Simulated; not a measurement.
# V_O (site 2) in B2O3 (Cmc2_1), charge −1, part 3 of 3

Aim: the structure, spin and electronic states of V_O (site 2) in B2O3 (Cmc2_1) with charge −1. The model is a cell of 80 host atoms with 1 O taken out.

Plane-wave PAW DFT, PBEsol and LDA; relaxation and single points of a defect supercell at fixed charge in a uniform background.

So far. Step 3 (Single point on the relaxed structure): Under PBEsol at one point at (¼, ¼, ¼), the highest filled state is spin up, spread over 7 of 79 atoms, and the lowest empty one, 0.97 eV above it, is spin down, spread over 6 of 79 atoms.

**5. A twin run**

Level of this step: plane-wave PAW DFT, PBEsol; relaxation of a defect supercell at fixed charge, one choice changed.

The first relaxation is repeated from undisplaced atoms, with a change in its input.

Input file qm1_M1.try0/input.yaml:

```yaml
crystal:
  lattice:
    - [3.91306826, -2.31212515, 0.0]
    - [3.91306826, 2.31212515, 0.0]
    - [0.0, 0.0, 4.13440522]
  atoms:
    - { symbol: B, position: [0.0063255, 0.32394845, 0.567691] }
    - { symbol: B, position: [0.9936745, 0.67605155, 0.067691] }
    - { symbol: B, position: [0.32394845, 0.0063255, 0.067691] }
    - { symbol: B, position: [0.67605155, 0.9936745, 0.567691] }
    - { symbol: O, position: [0.75518604, 0.24481396, 0.50001086] }
    - { symbol: O, position: [0.24481396, 0.75518604, 1.086e-05] }
    - { symbol: O, position: [0.92088681, 0.66030242, 0.41860456] }
    - { symbol: O, position: [0.07911319, 0.33969758, 0.91860456] }
    - { symbol: O, position: [0.66030242, 0.92088681, 0.91860456] }
    - { symbol: O, position: [0.33969758, 0.07911319, 0.41860456] }
  supercell: [2, 2, 2]
  defects: [{ vacancy: 67 }]
total_charge: -1
basis:
  ecutwfc: 420
  xc_grid: 2
hamiltonian:
  xc: pbesol
kpoints:
  mp_grid: { grid: [1, 1, 1], shift: [0.25, 0.25, 0.25] }
magnetization:
  spin_polarized: true
  initial_magnetization: 1
  spin_locking: { lock_magnetization: hard }
scf:
  occupations: { method: fermi_dirac, width: 0.01 }
  max_iter: 80
output:
  forces: true
  charged_corrections:
    epsilon: [3.12, 2.97, 3.02]
    static_epsilon: [6.32, 6.24, 6.26]
    defect_position: [0.539439, 0.669738, 0.459207]
relax:
  f_tol: 0.01
  max_steps: 40
  escape_saddle: false
```

Started as:

```bash
$ dft run input.yaml --threads 2 --pin off --max-ram 3768MiB --backend cpu --events-out ev --progress --plain --runs-dir out
```

Numbers of over 12 decimals in the logs are rounded to 6 here.

The program printed:

```text
[...]
Crystal: 79 atoms, lattice volume = 598.497 Å³
Basis set: ecut = 420 eV, 11727 PW (Γ), exchange–correlation on 128×128×120 points (8 copies of the dense FFT grid, shifted against one another)
Bands: 269, of which v1, the nominal top of the filled ones, is band 190 counted from 1 (189 counted from 0)
Symmetry: 1 space group operations
[...]
k-points: 1
[...]
Starting moments: Σ|m| = 1 μB on 79 of 79 sites
[...]
SCF iter   1: F=—  HF=-31322.041265 eV  |F-HF|=—  |Δ(HF+E_count)|=         —  Δρ=6.05e-2 (↑6.05e-2 ↓6.04e-2)  dr2=6.85e1  dr2_m=2.20e-1  M=1.000 μB ∫|m|=1.012 μB  β_m=0.30  ethr=3.10e-3  ⟨swp⟩=6.0  Hψ=2100  notcnv=0  defer=88
[...]
SCF iter  13: F=-31301.691742 eV  HF=-31301.691742 eV  |F-HF|=2.47e-10  |Δ(HF+E_count)|=   1.60e-8  Δρ=1.16e-6 (↑1.16e-6 ↓5.98e-7)  dr2=9.13e-9  dr2_m=2.77e-9  M=1.000 μB ∫|m|=1.166 μB  ethr=6.84e-11  ⟨swp⟩=3.5  Hψ=926  notcnv=0
SCF 1 converged in 13 iterations: F = -31301.691742 eV  dr2 = 9.13e-9
[...]
relax step   1: F+E_penalty+E_count = -31301.69174227 eV  Δ(F+E_penalty+E_count) = +0.000e0 eV  max|allowed force component| = 2.484e0 eV/Å  Δτ_max = 0.0000 Å  (13 SCF iters, dr2 threshold 2.50e-6 eV, accepted)
[...]
relax step   2: F+E_penalty+E_count = -31302.58867934 eV  Δ(F+E_penalty+E_count) = -8.969e-1 eV  max|allowed force component| = 1.899e0 eV/Å  Δτ_max = 0.1982 Å  (6 SCF iters, dr2 threshold 1.00e-4 eV, accepted)
[...]
relax step   5: F+E_penalty+E_count = -31303.44769570 eV  Δ(F+E_penalty+E_count) = -1.465e-1 eV  max|allowed force component| = 6.739e-1 eV/Å  Δτ_max = 0.0483 Å  (5 SCF iters, dr2 threshold 1.00e-4 eV, accepted)
[...]
relax step  10: F+E_penalty+E_count = -31303.54031340 eV  Δ(F+E_penalty+E_count) = +2.302e-2 eV  max|allowed force component| = 4.116e-1 eV/Å  Δτ_max = 0.0500 Å  (7 SCF iters, dr2 threshold 1.21e-6 eV, rejected (line search))
[...]
relax step  14: F+E_penalty+E_count = -31303.56561204 eV  Δ(F+E_penalty+E_count) = -4.086e-5 eV  max|allowed force component| = 4.317e-3 eV/Å  Δτ_max = 0.0011 Å  (5 SCF iters, accepted)
NSCF: frozen V_eff on 1 k-points
[...]
SCF converged after 5 iterations
Magnetization: 1.0000 μB (190.0000 up, 189.0000 down)
Absolute magnetization: 1.0535 μB (∫|ρ↑−ρ↓|, with the PAW one-centre terms)
[...]
Per-site moments (μB) at R_I (Å): [(5.718332430443062e-5, 0.574311), (3.4349430887986627e-5, 0.567821), (0.000144361, 0.571819), [... 76 left out ...]
Free energy (F): -31303.565612 eV
[...]
Internal energy: -31303.565612 eV  (E = F + TS)
E sigma→0 (E₀):  -31303.565612 eV
Fermi energy:    9.845260 (↑ 11.447076, ↓ 8.348596) eV
[...]
--- Forces (eV/Å), atoms counted from 1 ---
  atom   1  B      0.00000585     0.00013601     0.00156821
  atom   2  B      0.00009088     0.00016294    -0.00093593
  [... 24 atoms left out ...]
  atom  27  O     -0.00059405     0.00133646     0.00011651
  [... 1 atom left out ...]
  atom  29  O      0.00080472     0.00135435    -0.00127760
  [... 2 atoms left out ...]
  atom  32  B     -0.00121440    -0.00282781    -0.00103235
  [... 16 atoms left out ...]
  atom  49  O     -0.00001993     0.00378500    -0.00304492
  [... 6 atoms left out ...]
  atom  56  O     -0.00089027    -0.00025175     0.00132958
  [... 4 atoms left out ...]
  atom  61  B      0.00297759     0.00109175     0.00431770
  [... 7 atoms left out ...]
  atom  69  O     -0.00152702     0.00034041    -0.00201216
  [... 2 atoms left out ...]
  atom  72  B     -0.00048397    -0.00002609    -0.00002848
  [... 2 atoms left out ...]
  atom  75  O      0.00063683     0.00049047     0.00011480
[...]
atom  79  O     -0.00023305    -0.00048955    -0.00060281
  max |Σ_I F_I| component: 1.84e-5 eV/Å
[...]
--- Band table (eV) ---
[...]
--- Relaxed structure (14 steps of the walk, 10 accepted, 0 SCFs on fresh bases) ---
  F+E_penalty+E_count = -31303.56561204 eV   max|allowed force component| = 4.317e-3 eV/Å
  atoms:
    - { symbol: B, position: [0.007633, 0.159995, 0.284357] }
    - { symbol: B, position: [0.497484, 0.337187, 0.033351] }
[...]
- { symbol: O, position: [0.468705, 0.822453, 0.215835] }
    [... 1 atom left out ...]
    - { symbol: O, position: [0.335896, 0.944310, 0.462691] }
[...]
- { symbol: B, position: [0.509322, 0.820750, 0.544312] }
[...]
- { symbol: O, position: [0.819561, 0.471617, 0.450403] }
[...]
- { symbol: O, position: [0.599751, 0.409510, 0.500052] }
[...]
- { symbol: B, position: [0.520660, 0.641524, 0.290793] }
    [... 7 atoms left out ...]
    - { symbol: O, position: [0.679073, 0.532141, 0.200508] }
    [... 2 atoms left out ...]
    - { symbol: B, position: [0.619989, 0.554420, 0.482933] }
    [... 2 atoms left out ...]
    - { symbol: O, position: [0.622647, 0.876113, 0.501237] }
    [... 3 atoms left out ...]
    - { symbol: O, position: [0.667790, 0.540404, 0.725756] }
```

The job ended after 5.1 min (2 threads of Arm Neoverse V2, shared host; peak memory 1.8 GiB).

The change under test: symmetric start. Keys that steer the run, such as step limits, occupations and the start, can differ too, as the input shows.

Step by step:

```csv
step,energy less that of the first step (eV),largest force component (eV/Å)
1,0.0000,2.4837
2,-0.8969,1.8990
3,-1.4847,1.3173
4,-1.6095,1.2195
5,-1.7560,0.6739
6,-1.7036,1.0809
7,-1.8605,0.3210
8,-1.8504,0.3362
9,-1.8716,0.1056
10,-1.8486,0.4116
11,-1.8735,0.0574
12,-1.8723,0.0528
13,-1.8738,0.0133
14,-1.8739,0.0043
```

Relaxation steps 6, 8, 10, 12 were tried and not accepted.

The atoms that moved most (Å):

```csv
atom,dx,dy,dz,length
B72,0.073,0.431,-0.421,0.607
O56,0.072,0.252,0.000,0.263
B61,-0.023,-0.175,0.057,0.186
B32,-0.037,-0.138,0.087,0.167
O79,-0.009,0.013,0.136,0.137
O29,-0.081,-0.101,0.028,0.133
O49,0.005,0.101,-0.074,0.125
B24,-0.030,-0.096,0.053,0.113
```

With the change (symmetric start) the relaxation ends 0.000 eV below the first, level with it.

From the caveats of place-levels on the PBEsol run of this state at one point at (¼, ¼, ¼), each cut to its opening words:

- charge −1 (1 μB): how wide its charge is, is not read beside other atoms or cores, and a band state would take no correction

The relaxation ends 24 meV an atom lower, with a largest force component of 0.0043 eV/Å.

**6. Results**

```json
{
 "charge": "−1",
 "total moment": "1.00 μB, locked in the input",
 "energy gained in the first finished relaxation of this state as set up": "4.33 eV, from the randomly displaced start",
 "largest displacement from the ideal sites (PBEsol)": "0.61 Å",
 "atoms nearest to the centre (PBEsol)": "B 0.97, B 1.44, B 1.44, O 2.19, O 2.27, O 2.31, O 2.35, O 2.36 Å",
 "correction by place-levels, image charge and alignment (PBEsol)": "0.49 eV",
 "highest filled state at the first k-point": "spin up, spread over 7 of 79 atoms",
 "lowest empty state at the first k-point": "0.97 eV above it, spin down, spread over 6 of 79 atoms",
 "largest contact hyperfine coupling": "251 MHz (11B, B32)"
}
```

In words: At charge −1 the cell relaxes by 4.33 eV from its start (a figure that depends in part on that start) in its first finished relaxation; after the last one (PBEsol) atoms stand up to 0.61 Å from the ideal sites; at the first k-point the highest filled state is spread over 7 of 79 atoms and the lowest empty one lies 0.97 eV above it. place-levels (PBEsol) holds charge −1 at 1 μB, and puts (0/−1) at 5.38 eV above the valence top, with a gap of 8.41 eV. The energy fell by 4.332 eV from the randomly displaced start; against the sites as typed, B72 ends farthest off, by 0.61 Å, once the mean shift is taken out. With the change (symmetric start) the relaxation ends 0.000 eV below the first, level with it. What this leaves open: one k-point off the zone centre stands for the whole zone; the images are only 8.3 Å apart; PBEsol makes the gap too small and tends to spread out bound carriers.

[Logs are printed without paths, hosts, clocks, repeated set-up lines and the standing remarks that a program may print on its own settings, such as how far it seeks lower states.]

[Hosts, paths, dates, database ids (printed as entryN), source tags and the programs' standing remarks are cut or masked in the printed files.]

[A defect's name tells the site on which it was built; relaxed atoms can leave that site.]

[For some hosts the program warned that the k-mesh of the response run may be too coarse for force constants and the static dielectric constant; such warnings are not shown here.]
